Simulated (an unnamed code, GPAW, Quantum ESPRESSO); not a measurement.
# Bands by layer and vacuum level of monolayer TaSeS, part 2 of 7

Wanted: the bands by layer, the work function or ionisation potential, and valence spectra of monolayer TaSeS.

unnamed code, Quantum ESPRESSO 7.5 and GPAW 26.7.0; DFT, PBEsol, plane-wave PAW, default files, scalar-relativistic (the session's first sound run).

So far, work function, upper face (eV): step 3 (relaxation) 5.04.

## 4. Layer-resolved bands, DOS and potential

The main run: bands along the zone's path, the projected DOS and the planar potential.

input.yaml

```yaml
crystal:
  lattice:
    - [3.4333277682, 0.0, 0.0]
    - [-1.7166638841, 2.9733490668, 0.0]
    - [0.0, 0.0, 18.2101317207]
  atoms:
    - { symbol: S, position: [0.3333333333, 0.6666666667, 0.5859147449] }
    - { symbol: Ta, position: [0.0, 0.0, 0.5055680405], spin: -0.6 }
    - { symbol: Se, position: [0.6666666667, 0.3333333333, 0.4141036875] }
magnetization:
  spin_polarized: true
kpoints:
  mp_grid: { grid: [12, 12, 1] }
scf:
  occupations: { method: fermi_dirac, width: 0.05 }
  n_extra_bands: 8
hamiltonian:
  xc: pbesol
  pseudopotentials: { kind: paw }
output:
  forces: true
  write_potential: true
  volumetric_format: []
  efg: { contact_densities: true }
  dos:
    projected: true
    de: 0.05
    e_range: [-30, 12]
    method: { smearing: { sigma: 0.15, scheme: gaussian } }
  eigenstates:
    kpoints:
      - [0.33333333, 0.33333333, 0.0]
      - [0.31666667, 0.31666667, 0.0]
      - [0.3, 0.3, 0.0]
      - [0.28333333, 0.28333333, 0.0]
      - [0.26666667, 0.26666667, 0.0]
      - [0.25, 0.25, 0.0]
      # [... 40 more points ...]
      - [0.36666667, 0.26666667, 0.0]
      - [0.35, 0.3, 0.0]
    e_range: [-8.0, 4.0]
    unfold:
      supercell_matrix: [[1, 0, 0], [0, 1, 0], [0, 0, 1]]
      layers:
        axis: 3
        edges: [0.194446, 0.43697, 0.467061, 0.532958, 0.563109, 0.805572]
efield:
  axis: 3
  dipole_correction: true
```

On the command line:

```
dft run input.yaml --threads 4 --pin off --max-ram 12288MiB --backend cpu --events-out ev --progress --plain --runs-dir out
```

Numbers of over 12 decimals in the logs are rounded to 6 here.

Output:

```text
[...]
Ta: output.efg is read without spin–orbit coupling, which moves field gradients at and beside such atoms by some per cent and up to a factor of two; PAW files take it under magnetization.noncollinear and magnetization.spin_orbit
[...]
Crystal: 3 atoms, lattice volume = 185.898 Å³
Basis set: ecut = 420 eV, 3589 PW (Γ), exchange–correlation on 48×48×250 points (8 copies of the dense FFT grid, shifted against one another)
Bands: 26, of which v1, the nominal top of the filled ones, is band 18 counted from 1 (17 counted from 0)
Symmetry: 6 space group operations
k-points: 19 of 144 (time reversal used)
[...]
Starting moments: Σ|m| = 0.6 μB on 1 of 3 sites
[...]
SCF iter   1: F=—  HF=-16118.944354 eV  |F-HF|=—  |Δ(HF+E_count)|=         —  Δρ=1.45e-2 (↑1.10e-2 ↓1.45e-2)  dr2=1.41e0  dr2_m=3.68e-2  M=-0.098 μB ∫|m|=0.126 μB  β_m=0.36  ethr=3.10e-3  p=0.000 e·Å  D=3.17e-6 V/Å  ΔV_dip=-0.00 eV  dr2_dipole=1.69e-2  V_vac-E_F(+/−)=5.88/5.88 eV  ⟨swp⟩=8.5  Hψ=5563  notcnv=0  defer=16
[...]
SCF iter  12: F=-16118.379760 eV  HF=-16118.379760 eV  |F-HF|=6.91e-11  |Δ(HF+E_count)|=   1.54e-9  Δρ=5.58e-8 (↑5.58e-8 ↓4.34e-8)  dr2=1.74e-11  dr2_m=8.26e-13  M=-0.000 μB ∫|m|=0.000 μB  ethr=1.00e-12  p=-0.021 e·Å  D=-2.05e-2 V/Å  ΔV_dip=0.37 eV  dr2_dipole=1.22e-14  V_vac-E_F(+/−)=5.04/4.66 eV  ⟨swp⟩=13.9  Hψ=6947  notcnv=0
SCF 1 converged in 12 iterations: F = -16118.379760 eV  dr2 = 1.74e-11
[...]
efield: sawtooth ramp at fractional position 0.9500 (kept from the solve that this one continues, or follows in the run), width 0.1000; the density the first Hamiltonian is built on has a dipole p = -0.021 e·Å; the dipole correction subtracts the counter field D = -2.05e-2 V/Å, which shifts the + side's vacuum level by +0.37 eV against the − side's; the planar-averaged density in the ramp window peaks in size at 1.3e-5 e/Å³
SCF converged after 12 iterations
Magnetization: -0.0000 μB (17.5000 up, 17.5000 down)
Absolute magnetization: 0.0000 μB (∫|ρ↑−ρ↓|, with the PAW one-centre terms)
[...]
Per-site moments (μB) at R_I (Å): [(1.163767737914283e-8, 1.016290), (-1.2979727326351134e-6, 1.016290), (1.684110824935633e-7, 1.068000)]
Free energy (F): -16118.379760 eV
[...]
Internal energy: -16118.366182 eV  (E = F + TS)
E sigma→0 (E₀):  -16118.372971 eV
Entropy (-TS):   -0.013578 eV (-4.526 meV/atom)
Fermi energy:    0.466765 eV
Dipole field:    D = -0.020474 V/Å  (p = -0.021034 e·Å, saw-weighted, corrected)
Work function:   Φ+ = 5.0365 eV   Φ− = 4.6636 eV
[...]
--- Forces (eV/Å), atoms counted from 1 ---
  atom   1  S     -0.00000000    -0.00000000     0.03672267
  atom   2  Ta    -0.00000000    -0.00000000     0.02158021
  atom   3  Se    -0.00000000     0.00000000    -0.05830470
  max |Σ_I F_I| component: 1.82e-6 eV/Å
--- PAW observables at the nuclei: V_zz in 10²¹ V/m², potentials from the cell's mean, atoms counted from 1 ---
  atom   1  S  V_zz =    -1.441249   η = 0.0000   by run symmetry: allowed
            electrostatic potential = -1625.645368 V   contact ρ = 19702.164238 e/Å³   contact ρ_s (e/Å³): all electrons +0.000001, valence +0.000001
  atom   2  Ta V_zz =   -16.884652   η = 0.0000   by run symmetry: allowed
[...]
atom   3  Se V_zz =    -4.751425   η = 0.0000   by run symmetry: allowed
[...]
--- Band table (eV; the first three rows and the last of 38) ---
  k-point 0 ↑: bands = [... 14 lower, -2.1175, 0.0673, 0.0673, 0.5120, 0.5120, 0.8352, 4.4548, 4.5048, ... 4 higher]
  k-point 1 ↑: bands = [... 14 lower, -1.8552, -0.8579, -0.4366, 0.5788, 1.0349, 1.2054, 4.0502, 4.4530, ... 4 higher]
  k-point 2 ↑: bands = [... 14 lower, -2.2491, -1.5209, -0.9759, 0.3311, 1.6195, 1.6333, 3.6153, 4.4094, ... 4 higher]
  k-point 18 ↓: bands = [... 14 lower, -3.0687, -3.0116, -2.9818, 1.6627, 1.9523, 2.0016, 4.5600, 4.7255, ... 4 higher]
```

Elapsed: 8.1 s, on 4 threads of Intel Xeon 6975P-C (Granite Rapids), shared host; peak memory 0.77 GiB; 30 s of CPU time.

Numbers from this step:

| Item | Value |
| --- | --- |
| free energy | -16118.3798 eV |
| energy at zero smearing | -16118.3730 eV |
| Fermi energy | 0.4668 eV |
| zero of energy | Fermi level |
| share of occupied states in no projected shell | 0.0109 of the occupied states in the window |
| DOS at the Fermi level | 1.683 states/eV/cell |

A(k,E), total, spin up over k along the path and E. Zero: Fermi level.

Ten even steps from '_' (0.04 eV⁻¹) to '@' (3.44 eV⁻¹), each cell a mean:
```
%%==::....__....--::..________..==**++::..____________..==%%
==++++====--------====......--**++::..________________..--==
__..::====--------==****==++**--..____________________::::__
______..::----======++%%@@%%++--..__________________::::____
____________..........==%%==::::----..____________::..______
____________________::**++**--....::----::......--..________
__________________::++--..::==--......::::------::__________
____________..::--====..____----====--::::::----..__________
________..::----==++--..__..::++==++++==----------__________
______..--::::--====----------==::..::==--......----..______
....----::::==----......::......--......--========**++--....
##**==::--======::..............----::............::====**##
########**==----======******======**================++######
..::==**++------..::==--::--==::..::==--==++++++++++**++::..
..--==::::====::----..______..----::--==--::::----::::----..
**++----==++**++::..____________::--======----------====++**
##++--==++==--==--..__________..::====--......____....::==##
::------::______::--::......::--::....::--..________..::--::
__________________..::::----::..________..--......::--::..__
__________________________________________..------::..______
____________________________________________________________
____________________________________________________________
```
Columns: k along the path (Å⁻¹) from 0 to 2.89; rows upwards: E (eV) from -7.7 to 1.61.

A(k,E), total, spin dn over k along the path and E. Zero: Fermi level.

Ten even steps from '_' (0.04 eV⁻¹) to '@' (3.44 eV⁻¹), each cell a mean:
```
%%==::....__....--::..________..==**++::..____________..==%%
==++++====--------====......--**++::..________________..--==
__..::====--------==****==++**--..____________________::::__
______..::----======++%%@@%%++--..__________________::::____
____________..........==%%==::::----..____________::..______
____________________::**++**--....::----::......--..________
__________________::++--..::==--......::::------::__________
____________..::--====..____----====--::::::----..__________
________..::----==++--..__..::++==++++==----------__________
______..--::::--====----------==::..::==--......----..______
....----::::==----......::......--......--========**++--....
##**==::--======::..............----::............::====**##
########**==----======******======**================++######
..::==**++------..::==--::--==::..::==--==++++++++++**++::..
..--==::::====::----..______..----::--==--::::----::::----..
**++----==++**++::..____________::--======----------====++**
##++--==++==--==--..__________..::====--......____....::==##
::------::______::--::......::--::....::--..________..::--::
__________________..::::----::..________..--......::--::..__
__________________________________________..------::..______
____________________________________________________________
____________________________________________________________
```
Columns: k along the path (Å⁻¹) from 0 to 2.89; rows upwards: E (eV) from -7.7 to 1.61.

A(k,E), top over k along the path and E. Zero: Fermi level.

Values in eV⁻¹, 12 rows by 16 columns, each cell a mean:
```
0.54 0.42 0.32 0.26 0.44 0.37 0.12 0.23 0.62 0.51 0.15 0.04 0.02 0.04 0.10 0.47
0.10 0.28 0.43 0.52 0.59 0.83 0.86 0.88 0.35 0.11 0.05 0.04 0.03 0.07 0.30 0.14
0.04 0.05 0.09 0.17 0.21 0.30 1.13 0.61 0.40 0.40 0.20 0.12 0.11 0.37 0.15 0.04
0.04 0.04 0.06 0.11 0.17 0.58 0.44 0.67 0.38 0.26 0.43 0.54 0.56 0.19 0.05 0.04
0.06 0.09 0.27 0.57 0.71 0.68 0.18 0.39 0.74 0.80 0.58 0.52 0.55 0.23 0.08 0.06
0.24 0.54 0.57 0.44 0.68 0.45 0.53 0.48 0.54 0.30 0.56 0.56 0.52 0.80 0.50 0.24
1.58 1.06 0.93 0.97 0.72 0.59 0.74 0.63 0.70 0.91 0.76 0.77 0.69 0.72 1.12 1.58
0.46 1.05 1.02 0.64 0.54 0.69 0.53 0.64 0.59 0.55 0.78 0.97 1.09 1.13 1.10 0.47
1.22 0.77 0.84 1.17 0.66 0.17 0.09 0.11 0.36 0.88 0.75 0.63 0.67 0.70 0.77 1.21
0.80 0.79 0.60 0.25 0.43 0.47 0.37 0.42 0.49 0.39 0.59 0.32 0.15 0.18 0.50 0.79
0.10 0.11 0.08 0.05 0.06 0.14 0.25 0.20 0.09 0.06 0.10 0.44 0.54 0.55 0.33 0.11
0.04 0.04 0.03 0.03 0.03 0.03 0.03 0.03 0.03 0.03 0.03 0.06 0.11 0.09 0.05 0.04
```
Columns: k along the path (Å⁻¹) from 0 to 2.89; rows upwards: E (eV) from -7.7 to 1.61.

A(k,E), middle over k along the path and E. Zero: Fermi level.

Ten even steps from '0' (0.02 eV⁻¹) to '9' (3.07 eV⁻¹), each cell a mean:
```
952111113200000146631100001259
566443223431012542100000000135
113443333454345210000000000221
000123333347974310000000002200
000000111112421232100000021000
000000000012121001322111210000
000000000121012100012222100000
000000001210001121111111000000
000000011210001111111100000000
000010011111011100011000110000
001101111000000010001111122100
321111111111111111100000011123
333321112234553322212222222333
011221111132223211112233333210
011112212210001221121111111110
221223431000000012221111111122
211122232100000023310000000012
011100001221112221011000000010
000000000012221100001100001000
000000000000000000000011110000
000000000000000000000000000000
000000000000000000000000000000
```
Columns: k along the path (Å⁻¹) from 0 to 2.89; rows upwards: E (eV) from -7.7 to 1.61.

A(k,E), bottom over k along the path and E. Zero: Fermi level.

Values in eV⁻¹, 12 rows by 16 columns, each cell a mean:
```
0.56 0.46 0.32 0.27 0.47 0.34 0.11 0.20 0.63 0.59 0.18 0.04 0.02 0.03 0.10 0.48
0.09 0.26 0.43 0.48 0.51 0.71 0.66 0.73 0.31 0.10 0.05 0.03 0.03 0.06 0.26 0.12
0.03 0.05 0.09 0.14 0.16 0.29 1.33 0.66 0.29 0.25 0.13 0.08 0.08 0.29 0.13 0.04
0.04 0.04 0.07 0.13 0.25 0.84 0.56 0.92 0.57 0.29 0.32 0.37 0.39 0.16 0.05 0.04
0.06 0.09 0.32 0.77 1.14 0.94 0.21 0.50 1.14 1.27 0.99 0.86 0.86 0.32 0.09 0.06
0.26 0.63 0.74 0.83 0.80 0.46 0.65 0.54 0.57 0.36 0.71 0.78 0.77 1.16 0.64 0.27
1.60 1.15 1.00 0.54 0.43 0.23 0.30 0.25 0.34 0.59 0.33 0.42 0.40 0.53 1.23 1.61
0.47 0.89 0.70 0.67 0.28 0.29 0.20 0.26 0.26 0.51 0.67 0.58 0.61 0.66 0.81 0.47
1.11 0.68 0.82 0.72 0.34 0.09 0.05 0.07 0.19 0.47 0.71 0.71 0.72 0.68 0.63 1.09
0.56 0.56 0.33 0.17 0.35 0.36 0.27 0.32 0.39 0.30 0.37 0.26 0.14 0.16 0.41 0.56
0.08 0.09 0.05 0.04 0.05 0.11 0.19 0.15 0.07 0.04 0.07 0.35 0.46 0.47 0.28 0.08
0.03 0.03 0.02 0.02 0.02 0.02 0.03 0.02 0.02 0.02 0.02 0.05 0.09 0.07 0.04 0.03
```
Columns: k along the path (Å⁻¹) from 0 to 2.89; rows upwards: E (eV) from -7.7 to 1.61.

Peaks of A(k,E) at the labelled points: for each region the eleven nearest the zero at most, each over 6 % of that point's highest, and the highest may be left out; weight and spread sum the levels within three half widths or 0.3 eV, so near peaks share levels. Peaks of the spectral function, the first 40 of 59 rows:

| point | weight on | E (eV) | A (1/eV) | weight near the peak | rms spread of levels (eV) |
| --- | --- | --- | --- | --- | --- |
| K | total | -5.26 | 7.146 | 6 | 0.133 |
| K | total | -3.48 | 9.383 | 6 | 0.036 |
| K | total | 1.5 | 7.241 | 6 | 0.149 |
| K | top | -5.3 | 2.616 | 1.86 | 0.081 |
| K | top | -3.5 | 2.818 | 1.826 | 0.043 |
| K | top | 1.5 | 0.946 | 0.721 | 0.135 |
| K | middle | -5.18 | 1.163 | 0.93 | 0.125 |
| K | middle | -3.5 | 1.974 | 1.25 | 0.03 |
| K | middle | 1.48 | 3.766 | 3.236 | 0.153 |
| K | bottom | -5.1 | 1.884 | 1.575 | 0.157 |
| K | bottom | -3.46 | 2.939 | 1.846 | 0.021 |
| K | bottom | 1.52 | 1.137 | 0.768 | 0.094 |
| Γ | total | -6.16 | 3.249 | 2 | 0 |
| Γ | total | -3.76 | 6.527 | 4 | 0 |
| Γ | total | -2.58 | 3.477 | 2 | 0 |
| Γ | total | -0.38 | 7.73 | 8 | 0.222 |
| Γ | total | 0.04 | 8.362 | 10 | 0.295 |
| Γ | top | -6.16 | 0.879 | 0.542 | 0 |
| Γ | top | -3.76 | 1.768 | 1.086 | 0 |
| Γ | top | -2.58 | 0.886 | 0.509 | 0 |
| Γ | top | -0.4 | 2.167 | 1.598 | 0.182 |
| Γ | top | 0.04 | 1.135 | 2.159 | 0.334 |
| Γ | top | 0.34 | 1.193 | 0.899 | 0.157 |
| Γ | middle | -6.16 | 1.256 | 0.777 | 0 |
| Γ | middle | -3.76 | 2.428 | 1.506 | 0 |
| Γ | middle | -2.58 | 0.47 | 0.234 | 0 |
| Γ | middle | 0.06 | 3.732 | 2.938 | 0.188 |
| Γ | bottom | -6.16 | 0.66 | 0.408 | 0 |
| Γ | bottom | -3.76 | 0.588 | 0.338 | 0 |
| Γ | bottom | -2.58 | 1.18 | 0.713 | 0 |
| Γ | bottom | -0.4 | 2.796 | 1.931 | 0.148 |
| M | total | -6.68 | 3.274 | 2 | 0 |
| M | total | -4.84 | 3.667 | 2 | 0 |
| M | total | -4.18 | 4.185 | 4 | 0.208 |
| M | total | -3.8 | 4.098 | 4 | 0.208 |
| M | total | -2.78 | 3.573 | 2 | 0 |
| M | total | -1.76 | 3.628 | 2 | 0 |
| M | total | -1.06 | 3.527 | 2 | 0 |
| M | top | -6.68 | 0.943 | 0.575 | 0 |
| M | top | -4.84 | 1.168 | 0.634 | 0 |

The DOS has structure finer than the step of the table below, so its rows give means over 1 eV, whole bins alone (the curve runs from -16.6 to 4.97 eV). Peaks (eV: height): total -13.2: 5.06, -4.9: 4.43, -3.7: 5.65, -2.4: 3.14; S 3p -4.9: 1.68, -3.7: 2.23, -2.7: 0.977, 4.1: 0.511; Ta 5d -3.7: 1.94, 1.6: 1.85, 2.1: 2.47, 2.5: 2.30; Se 4p -5.0: 1.61, -3.8: 1.30, -2.7: 1.42, -2.4: 1.51; S 3s -13.2: 2.12.

* holds the states left over by the projection beside any projected weight of its own. DOS against E, zero at the Fermi level; means over each step; 7 of 8 lines; values in states/eV/cell:

| E (eV) | total | S 3p | Ta 5d | Se 4p | S 3s | Se 4s | Ta 6s |
| --- | --- | --- | --- | --- | --- | --- | --- |
| -16 | 0 | 0 | 0 | 0 | 0 | 0 | 0 |
| -15 | 0.145 | 0.00150 | 1.1e-4 | 0.00172 | 0.0330 | 0.0571 | 0.0511 |
| -14 | 0.805 | 0.00979 | 0.0274 | 0.0164 | 0.211 | 0.367 | 0.167 |
| -13 | 3.05 | 0.0221 | 0.348 | 0.0228 | 1.33 | 1.22 | 0.0766 |
| -12 | 0.00469 | 3.6e-5 | 1.6e-4 | 3.0e-5 | 0.00235 | 0.00201 | 1.9e-5 |
| -11 | 0 | 0 | 0 | 0 | 0 | 0 | 0 |
| -10 | 0 | 0 | 0 | 0 | 0 | 0 | 0 |
| -9 | 0 | 0 | 0 | 0 | 0 | 0 | 0 |
| -8 | 0 | 0 | 0 | 0 | 0 | 0 | 0 |
| -7 | 0.144 | 0.0434 | 0.0366 | 0.0397 | 0.00113 | 0.00101 | 0.0207 |
| -6 | 1.35 | 0.449 | 0.321 | 0.338 | 0.0344 | 0.0328 | 0.154 |
| -5 | 2.53 | 0.926 | 0.582 | 0.815 | 0.0394 | 0.0337 | 0.0828 |
| -4 | 3.62 | 1.40 | 1.15 | 0.891 | 0.0494 | 0.0443 | 0.0285 |
| -3 | 2.11 | 0.685 | 0.355 | 0.947 | 0.0308 | 0.0302 | 0.0185 |
| -2 | 1.95 | 0.607 | 0.290 | 0.974 | 0.0125 | 0.0163 | 0.00943 |
| -1 | 0.688 | 0.137 | 0.360 | 0.158 | 0.00606 | 0.00501 | 0.00691 |
| 0 | 1.39 | 0.205 | 0.941 | 0.187 | 0.00597 | 0.00521 | 0.00860 |
| 1 | 1.65 | 0.237 | 1.03 | 0.316 | 7.5e-4 | 0.00270 | 0.0128 |
| 2 | 2.21 | 0.136 | 1.73 | 0.217 | 0.00122 | 0.00449 | 0.0637 |
| 3 | 1.32 | 0.190 | 0.795 | 0.138 | 0.0270 | 0.0184 | 0.0295 |
| 4 | 2.22 | 0.389 | 0.954 | 0.352 | 0.0427 | 0.0277 | 0.0890 |

This run's widths, added to any smearing of the DOS itself: Gaussian 0.6 eV, Lorentzian 0.2 eV plus 0.03 an eV of depth. The intensity by binding energy, zero at the Fermi level; values in % of the maximum within 13 eV:

| binding energy (eV) | 21.2 eV | 150 eV | 1486.7 eV | 5414.7 eV |
| --- | --- | --- | --- | --- |
| -1 | 1.71 | 1.18 | 1.82 | 1.40 |
| 0 | 25.2 | 9.43 | 24.8 | 19.5 |
| 1 | 27.4 | 14.6 | 27.8 | 21.4 |
| 2 | 41.8 | 45.6 | 46.7 | 33.0 |
| 3 | 53.3 | 57.6 | 58.5 | 41.8 |
| 4 | 95.4 | 95.3 | 95.7 | 68.4 |
| 5 | 64.5 | 70.5 | 67.9 | 49.0 |
| 6 | 32.9 | 36.0 | 36.4 | 28.1 |
| 7 | 6.74 | 7.14 | 7.67 | 6.02 |
| 8 | 1.60 | 2.09 | 2.33 | 1.94 |
| 9 | 0.845 | 1.53 | 1.86 | 1.70 |
| 10 | 0.542 | 1.70 | 2.25 | 2.22 |
| 11 | 0.381 | 2.92 | 4.08 | 4.22 |
| 12 | - | 11.0 | 15.6 | 16.3 |
| 13 | - | 67.6 | 98.1 | 103 |
| 14 | - | 25.9 | 40.5 | 46.3 |
| 15 | - | 6.33 | 9.93 | 11.7 |
| 16 | - | 1.87 | 2.81 | 3.13 |

Maxima picked by a test of local sharpness, so broad peaks and shoulders can be missing; peaks within 0.45 eV of a curve's cut are left out. Valence peaks, by row:

| photon energy (eV) | binding energy (eV) | height (% of the maximum within 13 eV) | main shell | its share (%) |
| --- | --- | --- | --- | --- |
| 21.2 | 3.8 | 100 | Ta 5d | 59.17 |
| 21.2 | 2.5 | 51.93 | Ta 5d | 39.09 |
| 21.2 | 0.4 | 39.14 | Ta 5d | 83.52 |
| 150 | 13.15 | 70.15 | S 3s | 88.32 |
| 150 | 4.9 | 71.25 | S 3p | 89.13 |
| 150 | 3.8 | 100 | S 3p | 89.71 |
| 150 | 2.55 | 59.33 | S 3p | 88.59 |
| 150 | 0.5 | 16.33 | S 3p | 80 |
| 1487 | 13.15 | 103.2 | S 3s | 53.4 |
| 1487 | 3.8 | 100 | Ta 5d | 56.24 |
| 1487 | 2.5 | 58.41 | Se 4p | 42.82 |
| 1487 | 0.45 | 38.53 | Ta 5d | 80.25 |
| 5415 | 13.15 | 109.2 | Se 4s | 49.99 |
| 5415 | 3.85 | 71.34 | Ta 5d | 64.34 |
| 5415 | 2.55 | 41.35 | Se 4p | 46.67 |
| 5415 | 0.4 | 30.07 | Ta 5d | 84.31 |

(Continued in part 3 of 7.)

[Logs are printed without paths, hosts, clocks, repeated set-up lines and the standing remarks that a program may print on its own settings, such as how far it seeks lower states.]

[Hosts, paths, dates, database ids (printed as entryN), source tags and the programs' standing remarks are cut or masked in the printed files.]

[Maps of the electrostatic potential energy from the unnamed code leave out the sawtooth potential of an applied field or a dipole correction, so their vacuum need not be flat; work functions include it.]
